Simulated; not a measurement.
## SiC (F-43m): N_i (void), q = +1

Aim: the structure, spin and electronic states of N_i (void) in SiC (F-43m) with charge +1. The model is a cell of 54 host atoms with 1 N put in.

Calculated with an electronic-structure code; plane-wave PAW DFT, r2SCAN; relaxation and single points of a defect supercell at fixed charge in a uniform background.

### 1. Starting point

The cell holds 55 atoms: 27 Si, 27 C and 1 N. Its edges and angles: a = 9.242 Å, b = 9.242 Å, c = 9.242 Å, α = 60.0°, β = 60.0°, γ = 60.0°. It derives from SiC (space group F-43m). Nearest the centre at fractional (0.250, 0.250, 0.917): N55 at 0.00 Å, Si25 at 1.89 Å, Si7 at 1.89 Å, Si19 at 1.89 Å, Si29 at 1.89 Å, C20 at 2.18 Å, C8 at 2.18 Å, C2 at 2.18 Å. The cell carries charge +1.

Screening for the image-charge correction: ε∞ = 7.06, ε0 = 10.43, computed on the host (DFPT, PBEsol, on the r2SCAN cell), and a cell off the functional's own equilibrium shifts the ionic part.

The cell's shortest repeat is 9.2 Å.

The run is spin-polarised, with the moment locked to 2 μB.

### 2. Relaxation, r2SCAN

Random displacements of about 0.05 Å break the site symmetry at the start, so that the relaxation can reach a distorted minimum if there is one. Forces are taken on a 2×2×2 shifted mesh. The cell holds 1 electron fewer than the neutral one, with a uniform background that keeps it neutral on the whole. The moment is locked at 2 μB to get this spin state; other moments, where tried, are runs of their own.

qp1_M2.relax/input.yaml reads:

```yaml
crystal:
  lattice:
    - [0.0, 6.53488873, 6.53488873]
    - [6.53488873, 0.0, 6.53488873]
    - [6.53488873, 6.53488873, 0.0]
  atoms:
    - { symbol: Si, position: [0.0, 0.0, 0.0] }
    - { symbol: C, position: [0.08333333, 0.08333333, 0.08333333] }
    - { symbol: Si, position: [0.0, 0.0, 0.33333333] }
    - { symbol: C, position: [0.08333333, 0.08333333, 0.41666667] }
    - { symbol: Si, position: [0.0, 0.0, 0.66666667] }
    - { symbol: C, position: [0.08333333, 0.08333333, 0.75] }
    - { symbol: Si, position: [0.0, 0.33333333, 0.0] }
    - { symbol: C, position: [0.08333333, 0.41666667, 0.08333333] }
    - { symbol: Si, position: [0.0, 0.33333333, 0.33333333] }
    - { symbol: C, position: [0.08333333, 0.41666667, 0.41666667] }
    - { symbol: Si, position: [0.0, 0.33333333, 0.66666667] }
    - { symbol: C, position: [0.08333333, 0.41666667, 0.75] }
    - { symbol: Si, position: [0.0, 0.66666667, 0.0] }
    - { symbol: C, position: [0.08333333, 0.75, 0.08333333] }
    - { symbol: Si, position: [0.0, 0.66666667, 0.33333333] }
    - { symbol: C, position: [0.08333333, 0.75, 0.41666667] }
    - { symbol: Si, position: [0.0, 0.66666667, 0.66666667] }
    - { symbol: C, position: [0.08333333, 0.75, 0.75] }
    - { symbol: Si, position: [0.33333333, 0.0, 0.0] }
    - { symbol: C, position: [0.41666667, 0.08333333, 0.08333333] }
    - { symbol: Si, position: [0.33333333, 0.0, 0.33333333] }
    - { symbol: C, position: [0.41666667, 0.08333333, 0.41666667] }
    - { symbol: Si, position: [0.33333333, 0.0, 0.66666667] }
    - { symbol: C, position: [0.41666667, 0.08333333, 0.75] }
    - { symbol: Si, position: [0.33333333, 0.33333333, 0.0] }
    - { symbol: C, position: [0.41666667, 0.41666667, 0.08333333] }
    - { symbol: Si, position: [0.33333333, 0.33333333, 0.33333333] }
    - { symbol: C, position: [0.41666667, 0.41666667, 0.41666667] }
    - { symbol: Si, position: [0.33333333, 0.33333333, 0.66666667] }
    - { symbol: C, position: [0.41666667, 0.41666667, 0.75] }
    - { symbol: Si, position: [0.33333333, 0.66666667, 0.0] }
    - { symbol: C, position: [0.41666667, 0.75, 0.08333333] }
    - { symbol: Si, position: [0.33333333, 0.66666667, 0.33333333] }
    - { symbol: C, position: [0.41666667, 0.75, 0.41666667] }
    - { symbol: Si, position: [0.33333333, 0.66666667, 0.66666667] }
    - { symbol: C, position: [0.41666667, 0.75, 0.75] }
    - { symbol: Si, position: [0.66666667, 0.0, 0.0] }
    - { symbol: C, position: [0.75, 0.08333333, 0.08333333] }
    - { symbol: Si, position: [0.66666667, 0.0, 0.33333333] }
    - { symbol: C, position: [0.75, 0.08333333, 0.41666667] }
    - { symbol: Si, position: [0.66666667, 0.0, 0.66666667] }
    - { symbol: C, position: [0.75, 0.08333333, 0.75] }
    - { symbol: Si, position: [0.66666667, 0.33333333, 0.0] }
    - { symbol: C, position: [0.75, 0.41666667, 0.08333333] }
    - { symbol: Si, position: [0.66666667, 0.33333333, 0.33333333] }
    - { symbol: C, position: [0.75, 0.41666667, 0.41666667] }
    - { symbol: Si, position: [0.66666667, 0.33333333, 0.66666667] }
    - { symbol: C, position: [0.75, 0.41666667, 0.75] }
    - { symbol: Si, position: [0.66666667, 0.66666667, 0.0] }
    - { symbol: C, position: [0.75, 0.75, 0.08333333] }
    - { symbol: Si, position: [0.66666667, 0.66666667, 0.33333333] }
    - { symbol: C, position: [0.75, 0.75, 0.41666667] }
    - { symbol: Si, position: [0.66666667, 0.66666667, 0.66666667] }
    - { symbol: C, position: [0.75, 0.75, 0.75] }
    - { symbol: "N", position: [0.25, 0.25, 0.916667] }
  host:
    repeats: [3, 3, 3]
    atoms:
      - { symbol: Si, position: [0.0, 0.0, 0.0] }
      - { symbol: C, position: [0.25, 0.25, 0.25] }
total_charge: 1
basis:
  ecutwfc: 500
  xc_grid: 2
hamiltonian:
  xc: r2scan
  pseudopotentials: { kind: paw, paw: { folder: soft_1 } }
kpoints:
  mp_grid: { grid: [2, 2, 2], shift: [0.5, 0.5, 0.5] }
magnetization:
  spin_polarized: true
  initial_magnetization: 2
  spin_locking: { lock_magnetization: hard }
scf:
  occupations: { method: fixed }
  max_iter: 60
output:
  forces: true
  charged_corrections:
    epsilon: 7.06
    static_epsilon: 10.43
    defect_position: [0.25, 0.25, 0.916667]
relax:
  f_tol: 0.02
  max_steps: 80
  random_displacement: { amplitude: 0.05, seed: 706 }
checkpoint:
  write: "../qp1_M2.relax.run"
  compress: false
  write_wavefunctions: true
  write_every: 100000
```

Launch:

```bash
> dft run input.yaml --threads 4 --pin off --max-ram 7536MiB --backend cpu --events-out ev --progress --plain --runs-dir out
```

Numbers of over 12 decimals in the logs are rounded to 6 here.

Log:

```text
[... repeated set-up lines and file paths are left out, and long positions are rounded to six places ...]
Warning: This run holds its total moment fixed (magnetization.spin_locking.lock_magnetization: hard) and mixes its density by anderson or broyden (scf.mixing.algorithm, typed or taken by auto). [...]
Engine: dft, aarch64-unknown-linux-gnu
Pseudopotentials: kind: paw
Pseudopotential: Si, paw, valence charge 4, recommended cutoff 500 eV (meta_gga), soft_1/Si.paw
Pseudopotential: C, paw, valence charge 4, recommended cutoff 500 eV (meta_gga), soft_1/C.paw
Pseudopotential: N, paw, valence charge 5, recommended cutoff 500 eV (meta_gga), soft_1/N.paw
Functional definition: r2SCAN
  parameter k0 = 0.174
  parameter k1 = 0.065
  parameter a1 = 4.9479
  exchange = r2scan_x(k0 = k0, k1 = k1, a1 = a1)
  correlation = r2scan_c
Crystal: 55 atoms, lattice volume = 558.142 Å³
Basis set: ecut = 500 eV, 14163 PW (Γ), exchange–correlation on 144×144×144 points (8 copies of the dense FFT grid, shifted against one another)
Bands: 166, of which v1, the nominal top of the filled ones, is band 110 counted from 1 (109 counted from 0)
Symmetry: 1 space group operations
k-points: 4 of 8 (time reversal used)
Non-local potential: Si, projectors of the file, l = 0: 2, l = 1: 2, l = 2: 1
Non-local potential: C, projectors of the file, l = 0: 2, l = 1: 2, l = 2: 1
Non-local potential: N, projectors of the file, l = 0: 2, l = 1: 2, l = 2: 1
PAW form: soft (Blöchl's): semilocal exchange-correlation on the pseudo side does not see the compensation charge
PAW frozen core: Si, regenerated for the run's functional (the file was generated under x = pbe(κ = 0.804, μ = 0.219515), c = pbe(β = 0.066725))
PAW frozen core: C, regenerated for the run's functional (the file was generated under x = pbe(κ = 0.804, μ = 0.219515), c = pbe(β = 0.066725))
PAW frozen core: N, regenerated for the run's functional (the file was generated under x = pbe(κ = 0.804, μ = 0.219515), c = pbe(β = 0.066725))
PAW one-centre angular grid: Si, 302 points (default); XC on 160 Gauss nodes
PAW one-centre angular grid: C, 302 points (default); XC on 219 of its mesh's 2255 points in the sphere
PAW one-centre angular grid: N, 302 points (default); XC on 160 Gauss nodes
Initial density: superposition of atomic densities (chi_scale 0.1, normalization cell, long waves kept (reshape's long-wave potential 0.25 eV rms))
Starting moments: Σ|m| = 2 μB on 55 of 55 sites
Initial wavefunctions: pseudopotential atomic-orbital guess
Functional: x = r2scan, c = r2scan; τ floored in thin density (d = 2e-4 eV/Å³)
SCF iter   1: F=—  HF=-24488.249955 eV  |F-HF|=—  |Δ(HF+E_count)|=         —  Δρ=7.55e-2 (↑7.36e-2 ↓7.55e-2)  dr2=1.54e2  dr2_τ=3.87e0  dr2_m=6.21e-1  M=2.000 μB ∫|m|=2.005 μB  β_m=1.20  ethr=3.10e-3  ⟨swp⟩=5.0  Hψ=4620  notcnv=0  defer=420
preconditioner: auto → Resta (q_TF=auto, 2.336 Å⁻¹)  ε∞=3.9  [insulator: Δε(μ)=0.005 eV  Ē_g=13.701 eV  n_scr=112 (ndim 8)  ℏωp=23.3 eV  f_vac=0.000  ε∞_Penn≈3.9]
spin=Collinear: Resta preconditioning applied to the charge; magnetization (m = ρ↑ − ρ↓) channel mixes plain (no charge-response kernel on spin).
SCF iter   2: F=—  HF=-24458.523565 eV  |F-HF|=—  |Δ(HF+E_count)|=    2.97e1  Δρ=4.29e-2 (↑4.29e-2 ↓4.23e-2)  dr2=4.86e1  dr2_τ=2.34e-1  dr2_m=1.55e-2  M=2.000 μB ∫|m|=2.160 μB  β_m=1.20  ethr=3.10e-3  ⟨swp⟩=3.0  Hψ=2325  notcnv=0  defer=427  κ⁻¹=1.0e0(r=1)
SCF iter   3: F=—  HF=-24449.540304 eV  |F-HF|=—  |Δ(HF+E_count)|=    8.98e0  Δρ=1.73e-2 (↑1.68e-2 ↓1.73e-2)  dr2=4.96e0  dr2_τ=2.38e-2  dr2_m=1.51e-2  M=2.000 μB ∫|m|=2.290 μB  β_m=1.20  ethr=3.10e-3  ⟨swp⟩=3.0  Hψ=2085  notcnv=0  defer=424  κ⁻¹=6.7e-2(r=2)
SCF iter   4: F=—  HF=-24449.899821 eV  |F-HF|=—  |Δ(HF+E_count)|=   3.60e-1  Δρ=1.07e-2 (↑1.07e-2 ↓1.05e-2)  dr2=1.47e0  dr2_τ=1.05e-2  dr2_m=5.23e-3  M=2.000 μB ∫|m|=2.243 μB  β_m=1.20  ethr=2.25e-3  ⟨swp⟩=2.5  Hψ=2065  notcnv=0  defer=428  κ⁻¹=1.0e-2(r=3)
SCF iter   5: F=—  HF=-24450.115385 eV  |F-HF|=—  |Δ(HF+E_count)|=   2.16e-1  Δρ=5.36e-3 (↑5.29e-3 ↓5.36e-3)  dr2=3.88e-1  dr2_τ=2.85e-3  dr2_m=6.46e-4  M=2.000 μB ∫|m|=2.215 μB  β_m=1.20  ethr=6.69e-4  ⟨swp⟩=2.5  Hψ=1995  notcnv=0  defer=430  κ⁻¹=1.6e-3(r=4)
SCF iter   6: F=—  HF=-24450.173921 eV  |F-HF|=—  |Δ(HF+E_count)|=   5.85e-2  Δρ=1.17e-3 (↑1.17e-3 ↓1.17e-3)  dr2=2.24e-2  dr2_τ=3.36e-4  dr2_m=1.94e-3  M=2.000 μB ∫|m|=2.227 μB  β_m=1.20  ethr=1.76e-4  ⟨swp⟩=3.5  Hψ=1888  notcnv=0  defer=432  κ⁻¹=1.8e-4(r=5)
SCF iter   7: F=—  HF=-24450.179807 eV  |F-HF|=—  |Δ(HF+E_count)|=   5.89e-3  Δρ=8.83e-4 (↑8.83e-4 ↓6.36e-4)  dr2=1.01e-2  dr2_τ=8.79e-5  dr2_m=6.72e-4  M=2.000 μB ∫|m|=2.223 μB  β_m=1.20  ethr=1.02e-5  ⟨swp⟩=3.0  Hψ=1831  notcnv=0  defer=432  κ⁻¹=4.5e-5(r=6)
SCF iter   8: F=—  HF=-24450.180457 eV  |F-HF|=—  |Δ(HF+E_count)|=   6.50e-4  Δρ=4.80e-4 (↑4.80e-4 ↓4.22e-4)  dr2=3.73e-3  dr2_τ=2.28e-5  dr2_m=2.66e-5  M=2.000 μB ∫|m|=2.224 μB  β_m=1.20  ethr=4.60e-6  ⟨swp⟩=2.5  Hψ=1827  notcnv=0  defer=432  κ⁻¹=2.1e-5(r=7)
SCF iter   9: F=—  HF=-24450.180747 eV  |F-HF|=—  |Δ(HF+E_count)|=   2.90e-4  Δρ=2.48e-4 (↑2.33e-4 ↓2.48e-4)  dr2=6.34e-4  dr2_τ=1.05e-5  dr2_m=7.54e-5  M=2.000 μB ∫|m|=2.223 μB  β_m=1.20  ethr=1.70e-6  ⟨swp⟩=2.0  Hψ=2173  notcnv=0  defer=432  κ⁻¹=3.7e-6(r=8)
SCF iter  10: F=—  HF=-24450.181072 eV  |F-HF|=—  |Δ(HF+E_count)|=   3.25e-4  Δρ=1.75e-4 (↑1.75e-4 ↓1.57e-4)  dr2=3.47e-4  dr2_τ=3.18e-6  dr2_m=1.96e-5  M=2.000 μB ∫|m|=2.223 μB  β_m=1.20  ethr=2.88e-7  ⟨swp⟩=2.0  Hψ=1811  notcnv=0  defer=432  κ⁻¹=2.1e-6(r=8)
SCF iter  11: F=—  HF=-24450.181205 eV  |F-HF|=—  |Δ(HF+E_count)|=   1.34e-4  Δρ=5.64e-5 (↑5.45e-5 ↓5.64e-5)  dr2=3.94e-5  dr2_τ=3.41e-7  dr2_m=1.03e-6  M=2.000 μB ∫|m|=2.222 μB  β_m=1.20  ethr=1.58e-7  ⟨swp⟩=2.0  Hψ=1806  notcnv=0  defer=432  κ⁻¹=1.6e-5(r=8)
SCF iter  12: F=—  HF=-24450.181227 eV  |F-HF|=—  |Δ(HF+E_count)|=   2.24e-5  Δρ=2.09e-5 (↑1.98e-5 ↓2.09e-5)  dr2=6.66e-6  dr2_τ=6.39e-8  dr2_m=3.84e-7  M=2.000 μB ∫|m|=2.222 μB  β_m=1.20  ethr=4.55e-9  ⟨swp⟩=4.0  Hψ=3776  notcnv=0  κ⁻¹=7.8e-6(r=8)
SCF iter  13: F=-24450.181229 eV  HF=-24450.181230 eV  |F-HF|=1.87e-7  |Δ(HF+E_count)|=   2.14e-6  Δρ=7.89e-6 (↑7.86e-6 ↓7.89e-6)  dr2=1.02e-6  dr2_τ=7.88e-9  dr2_m=3.38e-8  M=2.000 μB ∫|m|=2.222 μB  ethr=3.03e-9  ⟨swp⟩=4.0  Hψ=3282  notcnv=0
SCF 1 converged in 13 iterations: F = -24450.181229 eV  dr2 = 1.02e-6
  greatest PAW one-centre occupation: 0.879 electrons in one spin orbital (limit 2), on the N atom at site 54 (counted from 0), in its partial waves of l = 0
[...]
relax step  15: F+E_penalty+E_count = -24456.58707441 eV  Δ(F+E_penalty+E_count) = -6.486e-4 eV  max|allowed force component| = 5.120e-2 eV/Å  Δτ_max = 0.0145 Å  (8 SCF iters, accepted)
SCF iter   1: F=—  HF=-24456.587999 eV  |F-HF|=—  |Δ(HF+E_count)|=         —  Δρ=1.23e-4 (↑1.18e-4 ↓1.23e-4)  dr2=4.56e-4  dr2_τ=5.26e-5  dr2_m=5.68e-6  M=2.000 μB ∫|m|=2.119 μB  β_m=1.20  ethr=1.46e-6  ⟨swp⟩=5.0  Hψ=2645  notcnv=0  defer=432
SCF iter   2: F=—  HF=-24456.587991 eV  |F-HF|=—  |Δ(HF+E_count)|=   7.44e-6  Δρ=8.29e-5 (↑8.27e-5 ↓8.29e-5)  dr2=2.09e-4  dr2_τ=2.35e-7  dr2_m=1.42e-7  M=2.000 μB ∫|m|=2.119 μB  β_m=1.20  ethr=2.07e-7  ⟨swp⟩=2.1  Hψ=1621  notcnv=0  defer=431  κ⁻¹=1.0e0(r=1)
SCF iter   3: F=—  HF=-24456.587929 eV  |F-HF|=—  |Δ(HF+E_count)|=   6.18e-5  Δρ=3.73e-5 (↑3.73e-5 ↓3.73e-5)  dr2=3.63e-5  dr2_τ=9.28e-8  dr2_m=1.03e-7  M=2.000 μB ∫|m|=2.119 μB  β_m=1.20  ethr=9.52e-8  ⟨swp⟩=2.0  Hψ=1432  notcnv=0  defer=401  κ⁻¹=1.8e-1(r=2)
SCF iter   4: F=—  HF=-24456.587711 eV  |F-HF|=—  |Δ(HF+E_count)|=   2.18e-4  Δρ=1.51e-5 (↑1.49e-5 ↓1.51e-5)  dr2=4.95e-6  dr2_τ=2.26e-8  dr2_m=1.18e-8  M=2.000 μB ∫|m|=2.120 μB  β_m=1.20  ethr=1.65e-8  ⟨swp⟩=2.0  Hψ=1707  notcnv=0  defer=394  κ⁻¹=1.0e-2(r=3)
SCF iter   5: F=—  HF=-24456.587711 eV  |F-HF|=—  |Δ(HF+E_count)|=   2.36e-7  Δρ=7.50e-6 (↑7.24e-6 ↓7.50e-6)  dr2=9.96e-7  dr2_τ=5.02e-9  dr2_m=1.32e-8  M=2.000 μB ∫|m|=2.120 μB  β_m=1.20  ethr=2.25e-9  ⟨swp⟩=2.0  Hψ=1815  notcnv=0  defer=394  κ⁻¹=2.0e-3(r=4)
SCF iter   6: F=—  HF=-24456.587712 eV  |F-HF|=—  |Δ(HF+E_count)|=   2.43e-7  Δρ=3.59e-6 (↑3.45e-6 ↓3.59e-6)  dr2=2.44e-7  dr2_τ=1.24e-9  dr2_m=2.98e-9  M=2.000 μB ∫|m|=2.120 μB  β_m=1.20  ethr=4.53e-10  ⟨swp⟩=2.2  Hψ=1816  notcnv=0  defer=394  κ⁻¹=6.9e-4(r=5)
SCF iter   7: F=-24456.587712 eV  HF=-24456.587712 eV  |F-HF|=6.05e-9  |Δ(HF+E_count)|=   4.52e-8  Δρ=1.30e-6 (↑1.21e-6 ↓1.30e-6)  dr2=2.40e-8  dr2_τ=3.09e-10  dr2_m=1.49e-9  M=2.000 μB ∫|m|=2.120 μB  ethr=4.55e-11  ⟨swp⟩=4.0  Hψ=3889  notcnv=0
SCF 16 converged in 7 iterations: F = -24456.587712 eV  dr2 = 2.40e-8
relax step  16: F+E_penalty+E_count = -24456.58771159 eV  Δ(F+E_penalty+E_count) = -6.372e-4 eV  max|allowed force component| = 5.982e-3 eV/Å  Δτ_max = 0.0032 Å  (7 SCF iters, accepted)
NSCF: frozen V_eff on 4 k-points
the band table was solved once a step of the walk had ended and its energy, with any forces and stress, was formed, with the checks that follow a solve (7830 applications of the Hamiltonian). They found nothing against the state; [...]
iter 1 solved again at ethr=1.09e-11 eV; its pass at ethr=3.10e-3 eV (dr2=2.40e-8 eV) is discarded
SCF iter   1: F=—  HF=-24456.587712 eV  |F-HF|=—  |Δ(HF+E_count)|=         —  Δρ=1.30e-6 (↑1.21e-6 ↓1.30e-6)  dr2=2.40e-8  dr2_τ=3.09e-10  dr2_m=1.49e-9  M=2.000 μB ∫|m|=2.120 μB  β_m=1.20  ethr=1.09e-11  ⟨swp⟩=1.0  Hψ=3688  notcnv=0
SCF iter   2: F=-24456.587712 eV  HF=-24456.587712 eV  |F-HF|=3.71e-9  |Δ(HF+E_count)|=   5.89e-9  Δρ=8.61e-7 (↑8.26e-7 ↓8.61e-7)  dr2=1.27e-8  dr2_τ=7.08e-11  dr2_m=8.60e-11  M=2.000 μB ∫|m|=2.120 μB  ethr=1.09e-11  ⟨swp⟩=3.0  Hψ=3111  notcnv=0
SCF 17 converged in 2 iterations: F = -24456.587712 eV  dr2 = 1.27e-8
NSCF: frozen V_eff on 4 k-points
the band table was solved once a step of the walk had ended and its energy, with any forces and stress, was formed, with the checks that follow a solve (4935 applications of the Hamiltonian). They found nothing against the state; [...]
SCF converged after 2 iterations
Stability not checked: this state was not tested for a lower state beside it, because the mixer in use, unlike msr1, does not test its closes by its own steps (another_mixer; see scf.mixing.algorithm and scf.lower_state_search)
Magnetization: 2.0000 μB (111.0000 up, 109.0000 down)
Absolute magnetization: 2.1210 μB (∫|ρ↑−ρ↓|, with the PAW one-centre terms)
Spin contamination: 0.0114 ħ² per cell (⟨S²⟩ above its minimum at these occupations)
Per-site moments (μB) at R_I (Å): [(0.00617052, 0.761396), (0.027766, 0.756119), (-0.000183901, 0.774572), [... 52 left out ...]
Free energy (F): -24456.587712 eV
Harris-Foulkes:  -24456.587712 eV  (|F-HF|=3.71e-9)
Internal energy: -24456.587712 eV  (E = F + TS)
E sigma→0 (E₀):  -24456.587712 eV
Fermi energy:    10.380816 (↑ 10.380816, ↓ 9.357722) eV
--- Per-component energies (eV) ---
  E_band       = 700.694704
  E_kinetic    = 3748.726572
  E_local      = -2839.028670  (includes V_loc(G=0)·N_el)
  E_nonlocal   = 1225.005741
  E_hartree    = 973.656813
  E_xc         = -2793.254538
  E_vxc        = -3257.604499  (∫ρ·V_xc dr)
  E_paw        = -16869.166920  (= ΣΔE_a)
  E_vpaw       = -276.137342  (= ΣTr[D̂ρ^β])
  E_aug_tail   = 0.000382  (compensation charges beyond the density's cutoff)
  E_vtau       = 152.419092  (kinetic-family band-sum trace: ∫τ·v_τ [+ j·A + Jᵃ·Aᵃ] dr)
  E_ewald      = -7899.764939
  E_core_change = -2.762153  (= ΣΔE_core)
  E_smearing   = -0.000000  (= −TS)
  E_closure    = -0.000000  (closes the sum)
  E_deformation_potential = 18.274623  (in the stress; not in F)
  Σ components = -24456.587712   (vs F -24456.587712, Δ=0.00e0)
--- Forces (eV/Å), atoms counted from 1 ---
  atom   1  Si     0.00314009    -0.00557949     0.00150976
  atom   2  C      0.00073740     0.00094699     0.00112122
  [... 4 atoms left out ...]
  atom   7  Si    -0.00329250    -0.00596095    -0.00548544
  atom   8  C     -0.00313635    -0.00061467    -0.00041691
  [... 10 atoms left out ...]
  atom  19  Si    -0.00094150     0.00252533    -0.00212012
  atom  20  C      0.00072744    -0.00055792    -0.00040756
  [... 3 atoms left out ...]
  atom  24  C      0.00032596    -0.00064551    -0.00037433
  atom  25  Si    -0.00564489     0.00391225     0.00479532
  [... 3 atoms left out ...]
  atom  29  Si     0.00012938    -0.00151761     0.00219843
  atom  30  C     -0.00072874     0.00144713     0.00085841
  [... 24 atoms left out ...]
  atom  55  N      0.00466875    -0.00089411    -0.00311092
  max |Σ_I F_I| component: 6.52e-3 eV/Å
--- Charged-cell corrections in eV (Makov–Payne, q = +1.000 e, ε = 10.430) ---
  F (periodic)     = -24456.587712  (uncorrected; the corrections below are reported, never added to it)
  E_corr1          = +0.242156  (monopole, q²α_M/2εL)
  F Makov-Payne    = -24456.345555  (F + E_corr1; no measured alignment; for a localised charge, not one spread in a band: unchecked)
  no potential alignment in this run, which stands beside a crystal: run the host's input off dft write-host-input, and read the two finished runs by dft place-levels (neither reads a slab, a wire or a sheet, whose cell leaves a vacuum)
--- Band table (eV; the first three rows and the last of 8) ---
  k-point 0 ↑: bands = ["-10.7762", "-6.4681", "-5.4809", "-4.9587", [... 158 left out ...] "18.4265", "18.4433", "18.6699", "18.7178"]
  k-point 1 ↑: bands = ["-10.7755", "-6.1445", "-5.8203", "-5.4150", [... 158 left out ...] "18.2134", "18.3314", "18.4015", "18.4437"]
  [... further k-points left out ...]
--- Relaxed structure (16 steps of the walk, 15 accepted, 0 SCFs on fresh bases) ---
  F+E_penalty+E_count = -24456.58771159 eV   max|allowed force component| = 5.982e-3 eV/Å
  atoms:
    - { symbol: Si, position: [0.000796, -0.001062, -0.003125] }
    - { symbol: C, position: [0.087386, 0.073764, 0.080541] }
    [... 4 atoms left out ...]
    - { symbol: Si, position: [0.004820, 0.315388, -0.019353] }
    - { symbol: C, position: [0.043475, 0.458535, 0.123812] }
    [... 10 atoms left out ...]
    - { symbol: Si, position: [0.338329, -0.006860, -0.004147] }
    - { symbol: C, position: [0.423842, 0.073870, 0.080621] }
    [... 3 atoms left out ...]
    - { symbol: C, position: [0.419119, 0.081108, 0.746365] }
    - { symbol: Si, position: [0.363933, 0.315558, -0.019186] }
    [... 3 atoms left out ...]
    - { symbol: Si, position: [0.338332, 0.330598, 0.658387] }
    - { symbol: C, position: [0.423835, 0.415366, 0.739127] }
    [... 24 atoms left out ...]
    - { symbol: N, position: [0.142311, 0.357278, 1.022518] }
```

Wall time 14 min (4 threads of Arm Neoverse V1, shared host); peak memory 3.3 GiB.

Relaxation path:

```csv
step,energy less that of the first step (eV),largest force component (eV/Å)
1,0.0000,3.2519
2,-2.0246,1.9711
3,-2.3231,1.6023
4,-2.8130,0.8189
5,-2.8553,1.1484
6,-3.2035,2.6744
7,-3.7145,2.7816
8,-4.2197,2.9367
9,-4.8576,5.0109
10,-5.6362,2.2903
11,-6.2021,1.1922
12,-6.3018,1.2363
13,-6.4052,0.1317
14,-6.4050,0.1937
15,-6.4058,0.0512
16,-6.4065,0.0060
```

Relaxation step 14 was tried and not accepted.

The atoms that moved most (Å, from the sites as typed, ahead of the random displacement, the mean shift of all atoms taken out):

```csv
atom,dx,dy,dz,length
N55,1.386,-0.004,-0.004,1.386
C8,0.532,0.012,0.012,0.532
Si7,-0.250,-0.087,-0.087,0.279
Si25,-0.248,0.082,0.082,0.274
Si9,0.156,0.092,-0.090,0.202
Si13,0.156,-0.090,0.092,0.202
C2,-0.087,0.016,-0.038,0.096
C12,-0.087,-0.038,0.016,0.096
```

The largest force component ends at 0.0060 eV/Å, within the tolerance of 0.02 eV/Å. The energy fell by 6.41 eV, counted from the randomly displaced start.

Neighbours of N55 at the end:

```csv
atom,distance (Å)
C8,1.324
Si7,1.746
Si25,1.750
Si13,2.633
Si9,2.633
C12,2.658
C2,2.658
C30,2.663
C20,2.663
```

Among the atoms that came to bonding distance: C8–N55 1.32 Å (from 2.18).

(Continued in part 2 of 2.)

[Logs are printed without paths, hosts, clocks, repeated set-up lines and the standing remarks that a program may print on its own settings, such as how far it seeks lower states.]

[Hosts, paths, dates, database ids (printed as entryN), source tags and the programs' standing remarks are cut or masked in the printed files.]

[A defect's name tells the site on which it was built; relaxed atoms can leave that site.]

[For some hosts the program warned that the k-mesh of the response run may be too coarse for force constants and the static dielectric constant; such warnings are not shown here.]
